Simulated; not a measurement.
# GdSi2Rh2: Hubbard U from linear response

Wanted: U for Gd in GdSi2Rh2 without fitting to experiment.

Main program and level: unnamed code; functionals named at each step; plane waves, collinear spin, no spin–orbit coupling.

### 1. Set-up

It takes space group I4/mmm (No. 139, tetragonal). The conventional cell has a = 4.054 Å, b = 4.054 Å, c = 10.013 Å, α = 90.00°, β = 90.00°, γ = 90.00°. Gd has 10 Si at 3.12 to 3.77 Å and 8 Rh at 3.22 Å nearest. Nearest to Si lie 4 Rh at 2.39 Å and 1 Si at 2.47 Å and 5 Gd at 3.12 to 3.77 Å. Rh has 4 Si at 2.39 Å and 4 Rh at 2.87 Å and 4 Gd at 3.22 Å nearest. Farther neighbours are not listed.

The cell comes from a database of computed structures, and need not be the one that the compound takes in experiment.

### 2. The magnetic state

The response depends on the magnetic state, so a state is chosen first, with a typed U.

2 starts were run under PBE with U = 6.12 eV on Gd f; the lowest per atom is taken, and its run is shown. Energies are taken at zero occupation width.

Input file input.yaml:

```yaml
crystal:
  lattice:
    - [-2.02712119, 2.02712119, 5.00636848]
    - [2.02712119, -2.02712119, 5.00636848]
    - [4.05424238, 4.05424238, -10.01273696]
  atoms:
    - { symbol: Gd, position: [0.0, 0.0, 0.0], spin: 7.0 }
    - { symbol: Gd, position: [0.0, 0.0, 0.5], spin: -7.0 }
    - { symbol: Si, position: [0.62313372, 0.62313372, 0.0] }
    - { symbol: Si, position: [0.62313372, 0.62313372, 0.5] }
    - { symbol: Si, position: [0.37686628, 0.37686628, 0.0] }
    - { symbol: Si, position: [0.37686628, 0.37686628, 0.5] }
    - { symbol: Rh, position: [0.75, 0.25, 0.25] }
    - { symbol: Rh, position: [0.75, 0.25, 0.75] }
    - { symbol: Rh, position: [0.25, 0.75, 0.25] }
    - { symbol: Rh, position: [0.25, 0.75, 0.75] }
magnetization:
  spin_polarized: true
kpoints:
  mp_grid: { grid: [10, 10, 10] }
hamiltonian:
  xc: pbe
  hubbard: { sites: [{ species: Gd, l: f, u_eff: 6.12 }] }
scf:
  occupations: { method: fermi_dirac, width: 0.1 }
output:
  eigenvalues: true
  write_density: true
  write_potential: true
  elf: true
  volumetric_format: npy
```

Command:

```bash
dft run input.yaml --threads 2 --pin off --max-ram 5120MiB --backend cpu --events-out ev --progress --plain --runs-dir out
```

Numbers of over 12 decimals in the logs are rounded to 6 here.

What it wrote:

```text
basis.fft_grid_basis auto: the FFT boxes are laid along the combinations [[1, -1, 0], [0, 1, 0], [1, 1, 1]] of the cell's own vectors, 5.734, 5.769 and 5.734 Å long. The dense box has 40×40×40 points. Along the cell's own vectors, as sized, it would have 40×40×80, 2.00 times as many. basis.fft_grid_basis: typed keeps the cell's own vectors: state it where this run's energies or levels are differenced outside the engi [...]
Gd: projections on atomic orbitals take those of the free atom [Kr 4d10] 4f7 5s2 5p6 5d1 6s2, of charge +0.00 (hamiltonian.pseudopotentials.projection_atoms); the dataset's partial waves leave at most 2.5e-4 of an orbital's norm unspanned inside its sphere
Si: projections on atomic orbitals take those of the free atom [Ne] 3s2 3p2, of charge +0.00 (hamiltonian.pseudopotentials.projection_atoms); the dataset's partial waves leave at most 6.1e-8 of an orbital's norm unspanned inside its sphere
Rh: projections on atomic orbitals take those of the free atom [Ar 3d10] 4s2 4p6 4d8 5s1, of charge +0.00 (hamiltonian.pseudopotentials.projection_atoms); the dataset's partial waves leave at most 8.9e-6 of an orbital's norm unspanned inside its sphere
Engine: dft, aarch64-unknown-linux-gnu
Pseudopotentials: kind: paw
Pseudopotential: Gd, paw, valence charge 18, recommended cutoff 420 eV (normal), Gd.paw
Pseudopotential: Si, paw, valence charge 4, recommended cutoff 420 eV (normal), Si.paw
Pseudopotential: Rh, paw, valence charge 17, recommended cutoff 420 eV (normal), Rh.paw
Functional definition: PBE
  parameter kappa = 0.804
  parameter beta = 0.066725
[...]
Per-site moments (μB) at R_I (Å): [(7.105654, 1.287271), (-7.105654, 1.287271), (-0.000368804, 0.986800), (0.000368804, 0.986800), (-0.000368804, 0.986800), (0.000368804, 0.986800), (2.354250174841067e-16, 0.986800), (-2.4947642388505113e-16, 0.986800), (-2.474671757073802e-16, 0.986800), (2.3859706984479034e-16, 0.986800)]
Free energy (F): -46830.049028 eV
Harris-Foulkes:  -46830.049028 eV  (|F-HF|=1.02e-8)
Internal energy: -46829.909205 eV  (E = F + TS)
E sigma→0 (E₀):  -46829.979117 eV
Entropy (-TS):   -0.139823 eV (-13.982 meV/atom)
Fermi energy:    16.145895 eV
--- Per-component energies (eV) ---
  E_band       = -585.268571
  E_kinetic    = 3287.944208
  E_local      = -12967.475282  (includes V_loc(G=0)·N_el)
  E_nonlocal   = 2084.847760
  E_hartree    = 5087.626488
  E_xc         = -1589.147286
  E_vxc        = -1826.103219  (∫ρ·V_xc dr)
  E_hubbard    = 0.165507  (on-site DFT+U / exact-exchange correction)
  E_vhub       = -42.624108  (the Hubbard potential's part of the band-sum identity)
  E_paw        = -29293.347015  (= ΣΔE_a)
  E_vpaw       = -1297.122420  (= ΣTr[D̂ρ^β])
  E_aug_tail   = 0.003637  (compensation charges beyond the density's cutoff)
  E_ewald      = -13440.527221
  E_smearing   = -0.139823  (= −TS)
  E_closure    = 0.000000  (closes the sum)
  Σ components = -46830.049028   (vs F -46830.049028, Δ=0.00e0)
--- Band table (eV; the first three rows and the last of 372) ---
  k-point 0 ↑: bands = [... 56 lower, 14.7034, 14.8475, 15.2467, 15.2804, 15.5833, 16.1325, 16.6944, 16.9219, ... 17 higher]
  k-point 1 ↑: bands = [... 56 lower, 14.7939, 14.8079, 15.0610, 15.2813, 15.5668, 16.2573, 16.7128, 16.9209, ... 17 higher]
  k-point 2 ↑: bands = [... 56 lower, 14.6584, 14.7071, 15.0062, 15.2937, 15.5263, 16.4638, 16.7151, 16.9173, ... 17 higher]
  k-point 185 ↓: bands = [... 56 lower, 14.2633, 16.5710, 16.6521, 16.6937, 16.7389, 17.0288, 17.4079, 18.2579, ... 17 higher]
Occupation matrices written to <dir>
[key lines of the parts left out:]
SCF converged after 11 iterations
Magnetization: 0.0000 μB (60.0000 up, 60.0000 down)
```

The job ended after 2.6 min (2 threads of Arm Neoverse V2, shared host; peak memory 3.6 GiB; 5.1 min of CPU time).

```tsv
start	atoms	final state	energy (meV an atom)
parallel +	5	ferromagnetic	1.5
compensated q=(0,0,1/2) +−	10	antiferromagnetic	0.0
```

Spin moment in the sphere by atom:

```tsv
atom	spin moment in the sphere (μB)
Gd1	7.11
Gd2	-7.11
Si3	0.00
Si4	0.00
Si5	0.00
Si6	0.00
Rh7	0.00
Rh8	0.00
Rh9	0.00
Rh10	0.00
```

Spin density of the compensated q=(0,0,1/2) +− start:

Spin density in the ab plane at fractional z = 0.000, with atoms of Gd and Si within 0.2 Å of it.

Ten even steps from '0' (0 e/Å³) to '9' (12 e/Å³), each cell a mean:
```
8500000000000004
2200000000000000
0000000000000000
0000000000000000
0000000000000000
0000000000000000
0000000000000000
0000000000000000
0000000000000000
0000000000000000
0000000000000000
0000000000000000
0000000000000000
0000000000000000
3000000000000025
9300000000000028
```
Columns run along a (5.8 Å), rows up along b (5.8 Å). Atoms in or near the plane, at fractional coordinates: Gd at (0.00, 0.00), Si at (0.62, 0.62), Si at (0.38, 0.38).

### 3. PBE

A run without U, to see what the plain functional makes of this start.

input.yaml, as its differences from that of step 2:

```diff
@@ -6,4 +6,4 @@
   atoms:
-    - { symbol: Gd, position: [0.0, 0.0, 0.0], spin: 7.0 }
-    - { symbol: Gd, position: [0.0, 0.0, 0.5], spin: -7.0 }
+    - { symbol: Gd, position: [0.0, 0.0, 0.0], spin: 7.8 }
+    - { symbol: Gd, position: [0.0, 0.0, 0.5], spin: -7.8 }
     - { symbol: Si, position: [0.62313372, 0.62313372, 0.0] }
@@ -19,6 +19,5 @@
 kpoints:
-  mp_grid: { grid: [10, 10, 10] }
+  mp_grid: { grid: [11, 11, 11] }
 hamiltonian:
   xc: pbe
-  hubbard: { sites: [{ species: Gd, l: f, u_eff: 6.12 }] }
 scf:
@@ -27,5 +26 @@
   eigenvalues: true
-  write_density: true
-  write_potential: true
-  elf: true
-  volumetric_format: npy
```

What it wrote:

```text
Warning: where an SCF of this run starts from atoms to list the orders of its open shells, Gd (site 0, from 0) starts with 6.64 μB on its 4f shell and 0.64 μB on its 5d shell, in the place of the 7.80 μB that the deck gives it: its open shells can hold no more by Hund's first rule. To start from spheres of the given moment, type scf.initial_density.shell_occupations: []
[...]
Crystal: 10 atoms, lattice volume = 164.578 Å³
Basis set: ecut = 420 eV, 3243 PW (Γ), FFT grids on a1+a2+a3, a2, −a1+a2
Bands: 82, of which v1, the nominal top of the filled ones, is band 60 counted from 1 (59 counted from 0)
Symmetry: 8 space group operations
[...]
k-points: 216 of 1331
[...]
Starting moments: Σ|m| = 15.6 μB on 2 of 10 sites
[...]
SCF iter   1: F=—  HF=-46843.014928 eV  |F-HF|=—  |Δ(HF+E_count)|=         —  Δρ=9.29e-2 (↑9.29e-2 ↓9.29e-2)  dr2=9.78e1  dr2_m=6.47e-2  M=0.000 μB ∫|m|=14.181 μB  β_m=0.30  ethr=3.10e-3  ⟨swp⟩=5.6  Hψ=66901  notcnv=0  defer=279
[...]
SCF iter  12: F=-46830.406733 eV  HF=-46830.406733 eV  |F-HF|=2.29e-8  |Δ(HF+E_count)|=   9.26e-8  Δρ=2.37e-6 (↑2.37e-6 ↓2.37e-6)  dr2=2.78e-8  dr2_m=2.73e-9  M=0.000 μB ∫|m|=14.433 μB  ethr=2.82e-11  ⟨swp⟩=10.4  Hψ=74572  notcnv=0
SCF 1 converged in 12 iterations: F = -46830.406733 eV  dr2 = 2.78e-8
[...]
SCF converged after 12 iterations
Magnetization: 0.0000 μB (60.0000 up, 60.0000 down)
Absolute magnetization: 14.4312 μB (∫|ρ↑−ρ↓|, with the PAW one-centre terms)
[...]
Per-site moments (μB) at R_I (Å): [(6.987912, 1.287271), (-6.987912, 1.287271), (0.000515596, 0.986800), (-0.000515596, 0.986800), (0.000515596, 0.986800), (-0.000515596, 0.986800), (1.8430814892432936e-17, 0.986800), (2.4655653404359888e-17, 0.986800), (-8.88475357687697e-18, 0.986800), (-5.839580795991605e-17, 0.986800)]
Free energy (F): -46830.406733 eV
[...]
Internal energy: -46830.253743 eV  (E = F + TS)
E sigma→0 (E₀):  -46830.330238 eV
Entropy (-TS):   -0.152990 eV (-15.299 meV/atom)
Fermi energy:    16.104255 eV
[...]
--- Band table (eV; the first three rows and the last of 432) ---
  k-point 0 ↑: bands = [... 56 lower, 14.7257, 14.8072, 15.2539, 15.2822, 15.6341, 16.0889, 16.6345, 16.7978, ... 18 higher]
  k-point 1 ↑: bands = [... 56 lower, 14.7642, 14.7777, 15.0838, 15.2822, 15.6168, 16.2046, 16.6510, 16.7901, ... 18 higher]
  k-point 2 ↑: bands = [... 56 lower, 14.6674, 14.7504, 14.9631, 15.2878, 15.5737, 16.4018, 16.6725, 16.7333, ... 18 higher]
  k-point 215 ↓: bands = [... 56 lower, 14.2443, 15.9944, 16.3130, 16.5559, 16.7296, 16.8152, 16.9365, 16.9575, ... 18 higher]
```

The job ended after 2.8 min (2 threads; peak memory 3.1 GiB).

Numbers from this step:

```
magnetization  : 0 μB
final state    : antiferromagnetic
largest moment : 6.988 μB
```

### 4. PBE, one cell

The cheapest recipe shifts the site in the one cell.

input.yaml, as its differences from that of step 3:

```diff
@@ -19,5 +19,6 @@
 kpoints:
-  mp_grid: { grid: [11, 11, 11] }
+  mp_grid: { grid: [7, 7, 7] }
 hamiltonian:
   xc: pbe
+  hubbard: { sites: [{ species: Gd, l: f, u_eff: linear-response }] }
 scf:
```

What it wrote:

```text
[...]
davidson cushion auto → off  (block headroom 22 ≥ Hubbard manifold empty extent 7; pin scf.eigensolver.cushion to override)
LR-U cycle 1: input U_eff = [0.000, 0.000] eV
Crystal: 10 atoms, lattice volume = 164.578 Å³
Basis set: ecut = 420 eV, 3243 PW (Γ), FFT grids on a1+a2+a3, a2, −a1+a2
Bands: 82, of which v1, the nominal top of the filled ones, is band 60 counted from 1 (59 counted from 0)
Symmetry: 8 space group operations
[...]
k-points: 64 of 343
[...]
Starting moments: Σ|m| = 15.6 μB on 2 of 10 sites
[...]
SCF iter   1: F=—  HF=-46846.935832 eV  |F-HF|=—  |Δ(HF+E_count)|=         —  Δρ=3.49e-1 (↑3.49e-1 ↓3.49e-1)  dr2=9.84e2  dr2_m=3.81e1  M=0.000 μB ∫|m|=3.647 μB  β_m=0.30  ethr=1.00e-1  ⟨swp⟩=4.3  Hψ=14226  notcnv=0
[...]
SCF iter   7: F=—  HF=-46819.526361 eV  |F-HF|=—  |Δ(HF+E_count)|=    3.04e0  Δρ=1.23e-1 (↑1.23e-1 ↓1.23e-1)  dr2=6.02e1  dr2_m=9.84e0  M=0.000 μB ∫|m|=10.386 μB  β_m=0.30  ethr=1.58e-3  ⟨swp⟩=5.2  Hψ=14818  notcnv=0  defer=24
[...]
spin-set hold released at iteration 7 (site moments contracting): the magnetisation degrees of freedom join the quasi-Newton model from the next iteration; the mixer history was flushed
SCF iter   8: F=—  HF=-46842.794933 eV  |F-HF|=—  |Δ(HF+E_count)|=    2.33e1  Δρ=3.12e-1 (↑3.12e-1 ↓3.12e-1)  dr2=4.91e2  dr2_m=5.02e1  M=0.000 μB ∫|m|=6.058 μB  β_m=0.12  ethr=1.58e-3  ⟨swp⟩=6.2  Hψ=17902  notcnv=0  defer=3  recentre
[...]
SCF iter  29: F=-46830.404882 eV  HF=-46830.404882 eV  |F-HF|=7.28e-12  |Δ(HF+E_count)|=  1.46e-11  Δρ=3.29e-8 (↑3.29e-8 ↓3.29e-8)  dr2=6.50e-12  dr2_m=4.95e-13  M=0.000 μB ∫|m|=14.433 μB  ethr=2.12e-12 (applied; sched 1.00e-12)  ⟨swp⟩=2.0  Hψ=9554  notcnv=0
SCF 1 converged in 29 iterations: F = -46830.404882 eV  dr2 = 6.50e-12
[...]
Starting moments: Σ|m| = 15.6 μB on 2 of 10 sites; this step starts from the density that it was given
[...]
the translation (0, 0, 0.5) carries every atom to within crystal.symmetry.tolerance of an atom of its element with the starting moment reversed, but both spin channels are solved: the Hamiltonian holds a term that the translation does not carry onto itself
[...]
SCF 2 converged in 11 iterations: F = -46830.315994 eV  dr2 = 9.00e-13
[...]
SCF 3 converged in 10 iterations: F = -46830.493783 eV  dr2 = 9.08e-12
LR-U cycle 1: largest |computed − input| of the U and V asked for = 5.2146 eV
LR-U result after 1 cycle(s), on one cell, whose images are shifted too, at d_alpha = 0.0125 eV:
  orbit [0]: n₀ = 7.1116, χ₀ = -0.1670 eV⁻¹, χ = -0.0892 eV⁻¹, U = 5.215 eV, projected Ū = 5.215 eV over the magnetic orbit of site 0 (written back: yes)
[...]
Signs of the perturbation — the screened responses to the two lie 0.49 % off their mean on orbit [0]
[...]
SCF 4 converged in 14 iterations: F = -46830.073504 eV  dr2 = 8.86e-9
SCF converged after 14 iterations
Magnetization: 0.0000 μB (60.0000 up, 60.0000 down)
Absolute magnetization: 14.6953 μB (∫|ρ↑−ρ↓|, with the PAW one-centre terms)
[...]
Per-site moments (μB) at R_I (Å): [(7.100489, 1.287271), (-7.100489, 1.287271), (-0.000296886, 0.986800), (0.000296886, 0.986800), (-0.000296886, 0.986800), (0.000296886, 0.986800), (1.081824193660537e-16, 0.986800), (-6.202615808462348e-17, 0.986800), (-4.3759124953476045e-17, 0.986800), (9.349621140197892e-17, 0.986800)]
Free energy (F): -46830.073504 eV
[...]
Internal energy: -46829.930147 eV  (E = F + TS)
E sigma→0 (E₀):  -46830.001825 eV
Entropy (-TS):   -0.143357 eV (-14.336 meV/atom)
Fermi energy:    16.146602 eV
[...]
--- Band table (eV; the first three rows and the last of 128) ---
  k-point 0 ↑: bands = [... 56 lower, 14.7047, 14.8465, 15.2468, 15.2806, 15.5854, 16.1317, 16.6929, 16.9209, ... 18 higher]
  k-point 1 ↑: bands = [... 56 lower, 14.7456, 14.8929, 14.9138, 15.2844, 15.5531, 16.3465, 16.7212, 16.9189, ... 18 higher]
  k-point 2 ↑: bands = [... 56 lower, 14.4917, 14.6702, 15.1470, 15.3189, 15.4858, 16.5895, 16.6097, 16.8247, ... 18 higher]
  k-point 63 ↓: bands = [... 56 lower, 14.3019, 15.7752, 16.2070, 16.6734, 16.9979, 17.3386, 17.5406, 18.0777, ... 18 higher]
Occupation matrices written to <dir>
```

It took 4.3 min on 2 threads; peak memory 2 GiB; 8.5 min of CPU time.

Site by site:

```tsv
site	electrons	χ₀ (1/eV)	χ (1/eV)	U (eV)
Gd1	7.112	-0.1670	-0.08924	5.21
Gd2	7.112	-0.1670	-0.08924	5.21
```

For Gd1 the on-site elements alone give 1/χ₀ − 1/χ = 5.22 eV, the inverses of the full matrices 5.21 eV, and the program reports 5.21 eV. The state, moments and gap printed next belong to the closing SCF at this U.

Read from the output:

```yaml
magnetization: 0 μB
final_state: antiferromagnetic
largest_moment: 7.1 μB
```

U on Gd is 5.21 eV. All images of the site are shifted together here, so the value is not converged.

[end of part 1 of 2]

[Logs and program files are shortened in this print: banners, set-up blocks, solver, clock and traceback lines can be left out without a mark of their own.]

[Logs are printed without paths, hosts, clocks, repeated set-up lines and the standing remarks that a program may print on its own settings, such as how far it seeks lower states.]

[Hosts, paths, dates, database ids (printed as entryN), source tags and the programs' standing remarks are cut or masked in the printed files.]

[Where a cell is said to come from a database of computed structures, the database is the Materials Project.]
